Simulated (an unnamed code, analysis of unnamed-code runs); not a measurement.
# Vibrations at H_i in AlH3 (R-3c)

Aim: the vibrational modes that H_i brings to AlH3 (R-3c) at charge 0. Model: a cell of 64 host atoms with 1 H put in, relaxed beforehand.

Method: plane-wave PAW DFT, r2SCAN; finite-displacement force constants among the atoms nearest to a defect, the others at rest, in the unnamed code.

## 1. Starting point

The cell holds 65 atoms: 16 Al and 49 H. Its edges and angles: a = 9.364 Å, b = 9.364 Å, c = 9.364 Å, α = 56.5°, β = 56.5°, γ = 56.5°. It derives from AlH3 (space group R-3c). Nearest the centre at fractional (0.091, 0.091, 0.091): H37 at 1.36 Å, H65 at 1.70 Å, H16 at 1.77 Å, H22 at 1.81 Å, H19 at 1.82 Å, H15 at 1.83 Å, H36 at 1.88 Å, Al2 at 2.16 Å.

The cell's shortest repeat is 8.9 Å.

## 2. Vibrational modes, charge 0, moment 1

Forces under small displacements give the force constants. A mode that lives on the defect needs only the atoms around it, at up to six displacements each.

The 5 atoms nearest to the defect's starting centre are displaced in turn, the others stay at rest.

The choice cuts a shell of neighbours at 1.83 Å, so modes on the outermost atoms depend on the cut, which can also split degenerate modes.

The input, phon.q0_M1/input.yaml:

```yaml
crystal:
  lattice:
    - [4.43282735, 2.5592941, 7.84086127]
    - [-4.43282735, 2.5592941, 7.84086127]
    - [0.0, -5.11858809, 7.8408613]
  atoms:
    - { symbol: Al, position: [0.25211822026, 0.24834272661, 0.24917224753] }
    - { symbol: Al, position: [0.00122906509, -0.00254049621, -0.00190802969] }
    - { symbol: H, position: [0.19139950114, 0.38169170855, 0.05359375193] }
    - { symbol: H, position: [0.37469351502, 0.05864344322, 0.18903521873] }
    - { symbol: H, position: [0.44398793614, 0.30579246866, 0.12304879439] }
    - { symbol: H, position: [0.12699749212, 0.43871339622, 0.30774478532] }
    - { symbol: H, position: [0.30418776783, 0.11703793826, 0.44588290472] }
    - { symbol: H, position: [0.05722205051, 0.1933293559, 0.36552516908] }
    - { symbol: Al, position: [0.25372886571, 0.24615787107, 0.74775429379] }
    - { symbol: Al, position: [0.00340657853, -0.00416757315, 0.4995312135] }
    - { symbol: H, position: [0.19275123547, 0.37018506485, 0.55958252257] }
    - { symbol: H, position: [0.37411953537, 0.0509172486, 0.69555294181] }
    - { symbol: H, position: [0.44481296956, 0.30505197842, 0.62341041425] }
    - { symbol: H, position: [0.12614824288, 0.44037027529, 0.8103122978] }
    - { symbol: H, position: [0.30988606765, 0.12512140469, 0.93959220691] }
    - { symbol: H, position: [0.05625850121, 0.19232724602, 0.88170963751] }
    - { symbol: Al, position: [0.25169976915, 0.74744166035, 0.24899993073] }
    - { symbol: Al, position: [0.0144107722, 0.5321034967, -0.02521655429] }
    - { symbol: H, position: [0.19090324873, 0.87489375591, 0.05827652873] }
    - { symbol: H, position: [0.37790035674, 0.55527152135, 0.19035430039] }
    - { symbol: H, position: [0.44216174464, 0.80741530251, 0.12363961434] }
    - { symbol: H, position: [0.12442630105, 0.93967850432, 0.30770223792] }
    - { symbol: H, position: [0.31098398071, 0.62149192174, 0.44058979051] }
    - { symbol: H, position: [0.06094684126, 0.68794822023, 0.37422173155] }
    - { symbol: Al, position: [0.25842870404, 0.75440677712, 0.74201923177] }
    - { symbol: Al, position: [0.00105242342, 0.49780245595, 0.4992749651] }
    - { symbol: H, position: [0.19865336282, 0.8754383171, 0.55171528914] }
    - { symbol: H, position: [0.37261164572, 0.55876160692, 0.69184909272] }
    - { symbol: H, position: [0.45510483355, 0.79447623103, 0.62363658519] }
    - { symbol: H, position: [0.13255236951, 0.94533150256, 0.80141262576] }
    - { symbol: H, position: [0.30838266666, 0.62678342855, 0.93877822022] }
    - { symbol: H, position: [0.05356023359, 0.72238437191, 0.86052724715] }
    - { symbol: Al, position: [0.71746590161, 0.2351418216, 0.27249547574] }
    - { symbol: Al, position: [0.50211039565, -0.00212037097, -0.00172215167] }
    - { symbol: H, position: [0.69416236111, 0.36874398073, 0.06416818737] }
    - { symbol: H, position: [0.86787226933, 0.058172969, 0.19369424273] }
    - { symbol: H, position: [0.98164327932, 0.26638225569, 0.08348387179] }
    - { symbol: H, position: [0.63421991281, 0.4308714223, 0.30809818237] }
    - { symbol: H, position: [0.80915608439, 0.12339387166, 0.43703120713] }
    - { symbol: H, position: [0.52715726214, 0.19602447386, 0.38674248277] }
    - { symbol: Al, position: [0.75178565275, 0.24851618929, 0.74798277042] }
    - { symbol: Al, position: [0.49513921345, -0.00883147203, 0.50523760553] }
    - { symbol: H, position: [0.69276534859, 0.3739181493, 0.55685532146] }
    - { symbol: H, position: [0.87947027428, 0.05678600227, 0.68768511985] }
    - { symbol: H, position: [0.94307740418, 0.30650741667, 0.62363233347] }
    - { symbol: H, position: [0.62654405883, 0.43986169447, 0.80814213686] }
    - { symbol: H, position: [0.81086483727, 0.12260157135, 0.93951196822] }
    - { symbol: H, position: [0.56161616593, 0.18861012426, 0.87306413989] }
    - { symbol: Al, position: [0.75091517398, 0.7488678985, 0.24902346924] }
    - { symbol: Al, position: [0.50073000992, 0.49864879845, -0.00175960179] }
    - { symbol: H, position: [0.69429843318, 0.87167466549, 0.05691840763] }
    - { symbol: H, position: [0.88084735791, 0.55539444648, 0.18309227674] }
    - { symbol: H, position: [0.94374442172, 0.80561016041, 0.12424676969] }
    - { symbol: H, position: [0.62277535771, 0.94121626425, 0.30848245988] }
    - { symbol: H, position: [0.80972739128, 0.62302302366, 0.43910303267] }
    - { symbol: H, position: [0.56255420081, 0.68709754215, 0.36905266328] }
    - { symbol: Al, position: [0.75168869605, 0.74836676179, 0.74746424088] }
    - { symbol: Al, position: [0.50122544508, 0.49785516225, 0.49980995929] }
    - { symbol: H, position: [0.69079221188, 0.8769858532, 0.55542107302] }
    - { symbol: H, position: [0.87554714983, 0.55685022202, 0.6904263993] }
    - { symbol: H, position: [0.9445169856, 0.80472857107, 0.62390453666] }
    - { symbol: H, position: [0.62808360344, 0.93860526447, 0.80666008251] }
    - { symbol: H, position: [0.81865011565, 0.61533970332, 0.93921389009] }
    - { symbol: H, position: [0.5624605824, 0.68705141264, 0.87822167026] }
    - { symbol: H, position: [-0.01681934438, 0.26793446472, 0.16386739168] }
  host:
    repeats: [2, 2, 2]
    atoms:
      - { symbol: Al, position: [0.5, 0.5, 0.5] }
      - { symbol: Al, position: [0.0, 0.0, 0.0] }
      # ... 6 more atoms of the perfect host
basis:
  ecutwfc: 500
  xc_grid: 2
hamiltonian:
  xc: r2scan
kpoints:
  mp_grid: { grid: [1, 1, 1] }
magnetization:
  spin_polarized: true
  initial_magnetization: 1
  spin_locking: { lock_magnetization: hard }
scf:
  occupations: { method: fermi_dirac, width: 0.01 }
  max_iter: 60
output: {}
checkpoint:
  read: "../q0_M1.relax_smeared.run"
  write: "../phon.q0_M1.run"
  compress: false
  write_wavefunctions: false
  write_every: 100000
phonons:
  supercell: [1, 1, 1]
  displaced_sites: [15, 18, 21, 36, 64]
```

Command:

```console
> dft run input.yaml --threads 4 --pin off --max-ram 7536MiB --backend cpu --events-out ev --progress --plain --runs-dir out
```

Numbers of over 12 decimals in the logs are rounded to 6 here.

The program printed:

```text
[... repeated set-up lines and file paths are left out, and long positions are rounded to six places ...]
Warning: basis.xc_grid 2: finite-displacement phonons take 5 at the least, and a number is run as typed, so the frequencies can be off [figures from the program's tests cut]
Warning: This run holds its total moment fixed (magnetization.spin_locking.lock_magnetization: hard) and mixes its density by anderson or broyden (scf.mixing.algorithm, typed or taken by auto). [...]
Engine: dft, aarch64-unknown-linux-gnu
Pseudopotentials: kind: paw
Pseudopotential: Al, paw, valence charge 3, recommended cutoff 500 eV (meta_gga), Al.paw
Pseudopotential: H, paw, valence charge 1, recommended cutoff 500 eV (meta_gga), H.paw
Functional definition: r2SCAN
  parameter k0 = 0.174
  parameter k1 = 0.065
  parameter a1 = 4.9479
  exchange = r2scan_x(k0 = k0, k1 = k1, a1 = a1)
  correlation = r2scan_c
Crystal: 65 atoms, lattice volume = 533.723 Å³
Basis set: ecut = 500 eV, 13541 PW (Γ), exchange–correlation on 144×144×144 points (8 copies of the dense FFT grid, shifted against one another)
Bands: 114, of which v1, the nominal top of the filled ones, is band 49 counted from 1 (48 counted from 0)
Symmetry: 1 space group operations
k-points: 1
Non-local potential: Al, projectors of the file, l = 0: 2, l = 1: 2, l = 2: 1
Non-local potential: H, projectors of the file, l = 0: 2, l = 1: 1
PAW form: soft (Blöchl's): semilocal exchange-correlation on the pseudo side does not see the compensation charge
PAW frozen core: Al, regenerated for the run's functional (the file was generated under x = pbe(κ = 0.804, μ = 0.219515), c = pbe(β = 0.066725))
PAW one-centre angular grid: Al, 302 points (default); XC on 160 Gauss nodes
PAW one-centre angular grid: H, 302 points (default); XC on 160 Gauss nodes
Initial density: read from a saved state, or passed on in memory by an earlier SCF of this step, an earlier step, the calling program or the single point that the run made first
Stability of the state it starts from, as read at its close in the collinear treatment: not read, because the mixer in use, unlike msr1, does not test its closes by its own steps (another_mixer); its run was given moments
Starting moments: Σ|m| = 1 μB on 65 of 65 sites; this step starts from the density that it was given
Initial wavefunctions: those read from a saved state, or passed on in memory by an earlier step or the calling program
Functional: x = r2scan, c = r2scan; τ floored in thin density (d = 2e-4 eV/Å³)
iter 1 solved again at ethr=1.00e-12 eV; its pass at ethr=3.10e-3 eV (dr2=9.22e-10 eV) is discarded
SCF iter   1: F=—  HF=-9429.385428 eV  |F-HF|=—  |Δ(HF+E_count)|=         —  Δρ=2.53e-7 (↑2.51e-7 ↓2.53e-7)  dr2=9.16e-10  dr2_τ=1.09e-11  dr2_m=8.96e-14  M=1.000 μB ∫|m|=1.220 μB  β_m=1.20  ethr=1.00e-12  ⟨swp⟩=3.0  Hψ=749  notcnv=0
preconditioner: auto → Resta (q_TF=auto, 2.053 Å⁻¹)  ε∞=2.7  [insulator: Δε(μ)=1.462 eV  Ē_g=12.204 eV  σ=0.010 eV  W_gap=1.00  n_scr=70 (ndim 8)  ℏωp=15.8 eV  f_vac=0.000  D(μ)=0.00/eV (n_scr^D=0)  ε∞_Penn≈2.7]
spin=Collinear: Resta preconditioning applied to the charge; magnetization (m = ρ↑ − ρ↓) channel mixes plain (no charge-response kernel on spin).
SCF iter   2: F=—  HF=-9429.385428 eV  |F-HF|=—  |Δ(HF+E_count)|=  3.86e-10  Δρ=1.88e-7 (↑1.87e-7 ↓1.88e-7)  dr2=5.10e-10  dr2_τ=7.13e-12  dr2_m=4.66e-14  M=1.000 μB ∫|m|=1.220 μB  β_m=1.20  ethr=1.00e-12  ⟨swp⟩=1.0  Hψ=228  notcnv=0  κ⁻¹=1.0e0(r=1)
SCF iter   3: F=-9429.385428 eV  HF=-9429.385428 eV  |F-HF|=2.55e-10  |Δ(HF+E_count)|=  4.31e-10  Δρ=4.30e-8 (↑4.30e-8 ↓4.27e-8)  dr2=3.59e-11  dr2_τ=1.28e-11  dr2_m=2.97e-13  M=1.000 μB ∫|m|=1.220 μB  ethr=1.00e-12  ⟨swp⟩=2.0  Hψ=653  notcnv=0
SCF 1 converged in 3 iterations: F = -9429.385428 eV  dr2 = 3.59e-11
[...]
SCF 2 converged in 2 iterations: F = -9429.385428 eV  dr2 = 2.14e-11
[...]
SCF 14 converged in 5 iterations: F = -9429.385410 eV  dr2 = 2.83e-12
[...]
SCF 28 converged in 4 iterations: F = -9429.385419 eV  dr2 = 5.99e-12
[...]
SCF 29 converged in 9 iterations: F = -9429.385407 eV  dr2 = 1.23e-12
[...]
SCF 30 converged in 4 iterations: F = -9429.385388 eV  dr2 = 5.53e-12
[...]
SCF 31 converged in 9 iterations: F = -9429.385361 eV  dr2 = 1.29e-12
[...]
SCF 32 converged in 5 iterations: F = -9429.385359 eV  dr2 = 3.67e-12
SCF converged after 2 iterations
Stability not checked: this state was not tested for a lower state beside it, because the mixer in use, unlike msr1, does not test its closes by its own steps (another_mixer; see scf.mixing.algorithm and scf.lower_state_search)
Magnetization: 1.0000 μB (49.0000 up, 48.0000 down)
Absolute magnetization: 1.2206 μB (∫|ρ↑−ρ↓|, with the PAW one-centre terms)
Spin contamination: 0.0015 ħ² per cell (⟨S²⟩ above its minimum at these occupations)
Per-site moments (μB) at R_I (Å): [(0.014497, 0.704409), (0.014502, 0.704397), (0.000360009, 0.702655), [... 62 left out ...]
Free energy (F): -9429.385428 eV
Harris-Foulkes:  -9429.385428 eV  (|F-HF|=2.91e-11)
Internal energy: -9429.385428 eV  (E = F + TS)
E sigma→0 (E₀):  -9429.385428 eV
Fermi energy:    3.922031 (↑ 4.542423, ↓ 2.485262) eV
--- Per-component energies (eV) ---
  E_band       = -224.451240
  E_kinetic    = 1095.085476
  E_local      = -751.849368  (includes V_loc(G=0)·N_el)
  E_nonlocal   = 222.347868
  E_hartree    = 196.229000
  E_xc         = -1051.163556
  E_vxc        = -1139.508403  (∫ρ·V_xc dr)
  E_paw        = -7596.725491  (= ΣΔE_a)
  E_vpaw       = -90.020239  (= ΣTr[D̂ρ^β])
  E_aug_tail   = -0.023331  (compensation charges beyond the density's cutoff)
  E_vtau       = 47.058757  (kinetic-family band-sum trace: ∫τ·v_τ [+ j·A + Jᵃ·Aᵃ] dr)
  E_ewald      = -1542.324296
  E_core_change = -0.961729  (= ΣΔE_core)
  E_smearing   = -0.000000  (= −TS)
  E_closure    = 0.000000  (closes the sum)
  Σ components = -9429.385428   (vs F -9429.385428, Δ=0.00e0)
--- Forces (eV/Å), atoms counted from 1 ---
  atom   1  Al     0.00017990    -0.00248006    -0.00114227
  atom   2  Al     0.00111020     0.00214784     0.00096152
  [... 6 atoms left out ...]
  atom   9  Al     0.00215001    -0.00107709    -0.00257461
  [... 5 atoms left out ...]
  atom  15  H      0.00075736     0.00243824    -0.00106411
  atom  16  H     -0.00496497    -0.00266738     0.00153772
  atom  17  Al    -0.00218150     0.00031438    -0.00029272
  [... 1 atom left out ...]
  atom  19  H     -0.00159763     0.00000365    -0.00184951
  [... 2 atoms left out ...]
  atom  22  H      0.00158426    -0.00221645     0.00060606
  [... 13 atoms left out ...]
  atom  36  H     -0.00038839    -0.00001672     0.00254172
  atom  37  H      0.00241319    -0.00396552    -0.00059623
  [... 27 atoms left out ...]
  atom  65  H      0.00257936     0.00384749     0.00028144
  max |Σ_I F_I| component: 8.42e-4 eV/Å
--- Band table (eV) ---
  k-point 0 ↑: bands = ["-8.2678", "-6.9514", "-6.0125", "-5.7454", [... 106 left out ...] "13.2036", "13.5550", "13.6998", "13.8394"]
  k-point 0 ↓: bands = ["-8.1953", "-6.8902", "-5.9515", "-5.6784", [... 106 left out ...] "13.2369", "13.5855", "13.7227", "13.9116"]
--- Phonons: 30 displaced members + reference (amplitude 0.0025 Å, Σ member SCF iterations 201) ---
  symmetry images taken by strict's conditions (phonons.symmetry_images: auto; settled by no image being taken that strict refuses)
  force constants formed among 5 of 65 sites (H 15, H 18, H 21, H 36, H 64); the other 60 at rest. The modes move the named sites alone.
  the frequencies, the zero-point energy and the sums are of the block with the acoustic sum rule laid on its rows. Row sums over every site: 1.6e-3 eV/Å² at the most
  transpose residual: 4.5e-4 eV/Å²
  largest component of a force at the reference: 5.0e-3 eV/Å on a named site, 5.7e-3 eV/Å on a site at rest
  frequencies among the named sites at Γ of the cell (cm⁻¹): 404.48 426.06 545.82 638.85 685.79 733.51 785.11 816.09 923.11 977.93 987.27 1616.27 1700.24 1787.89 3956.71
  unstable modes among the named sites: 0
  frequencies as built, with no sum rule (cm⁻¹): 404.46 426.00 545.79 638.81 685.78 733.48 785.10 816.06 923.09 977.91 987.25 1616.27 1700.21 1787.77 3956.71
  zero-point energy: 1.052944 eV/cell   skipped modes (ω ≤ 0): 0
  not written: the harmonic force-constant file, the file of eigenvectors (these modes' are written with the force constants), the density of states and the dispersion, which are of every site
```

Wall time 6.6 min (4 threads of Arm Neoverse N1, shared host); peak memory 1.2 GiB.

The column dr2 measures how far the density is from self-consistency, as an energy; F and HF (Harris–Foulkes) agree once it is small.

Frequencies (cm⁻¹): 404, 426, 546, 639, 686, 734, 785, 816, 923, 978, 987, 1616, 1700, 1788, 3957.

The highest modes, neighbours within 0.3 cm⁻¹ together, with the atoms that hold the largest share of the mass-weighted motion:

| mode (cm⁻¹) | modes | mostly on | share |
| --- | --- | --- | --- |
| 3957 | 1 | 2 H atoms | 1.00 |
| 1788 | 1 | 3 H atoms | 1.00 |
| 1700 | 1 | 3 H atoms | 1.00 |
| 1616 | 1 | 3 H atoms | 1.00 |
| 987 | 1 | H22 | 0.84 |
| 978 | 1 | 2 H atoms | 0.97 |
| 923 | 1 | 3 H atoms | 1.00 |
| 816 | 1 | 3 H atoms | 0.99 |
| 785 | 1 | 4 H atoms | 0.98 |
| 734 | 1 | 3 H atoms | 0.99 |
| 686 | 1 | 3 H atoms | 0.99 |
| 639 | 1 | 2 H atoms | 0.99 |

Displacements in the mode at 3957 cm⁻¹, the longest set to 1:

| atom | x | y | z |
| --- | --- | --- | --- |
| H37 | 0.01 | 0.53 | -0.85 |
| H65 | 0.01 | -0.53 | 0.85 |

## 3. Summary of results

* atoms displaced: 5
* highest modes: 3957, 1788, 1700, 1616 cm⁻¹
* highest mode lies on: 2 H atoms, share 1.00

In words: The highest mode among the displaced atoms lies at 3957 cm⁻¹, with a share of 1.00 on 2 H atoms. More than 3 % above the host's highest zone-centre mode (2039 cm⁻¹, from a linear-response run of the host's unit cell, which may be at another functional or a lower cutoff, so it is good to some per cent) lie 3957 cm⁻¹ (2 H atoms). A mode above the host's spectrum can't spread into the crystal, and holding atoms can only lower the highest mode, so that one is local unless the host has higher modes off the zone centre. In the relaxed cell the nearest neighbours of H37 are H65 at 0.77 Å, H16 at 2.00 Å and Al33 at 2.18 Å. Whether the electrons beyond those of H⁺ bind to the hydrogen or fill the cell's lowest conduction state wasn't tested here; in the second case these are the modes of H⁺ beside free electrons. The highest mode is shared by several hydrogen atoms, so no shift for one replaced atom is given for it. Limits: harmonic modes at zero temperature, the far atoms held, one cell of 65 atoms sampled at the zone centre, and r2SCAN's own bond lengths, which move frequencies by a few per cent. The run warns that the grid of the exchange–correlation energy is coarse for finite displacements.

[Logs are printed without paths, hosts, clocks, repeated set-up lines and the standing remarks that a program may print on its own settings, such as how far it seeks lower states.]

[Hosts, paths, dates, database ids (printed as entryN), source tags and the programs' standing remarks are cut or masked in the printed files.]

[For some hosts the program warned that the k-mesh of the response run may be too coarse for force constants and the static dielectric constant; such warnings are not shown here.]
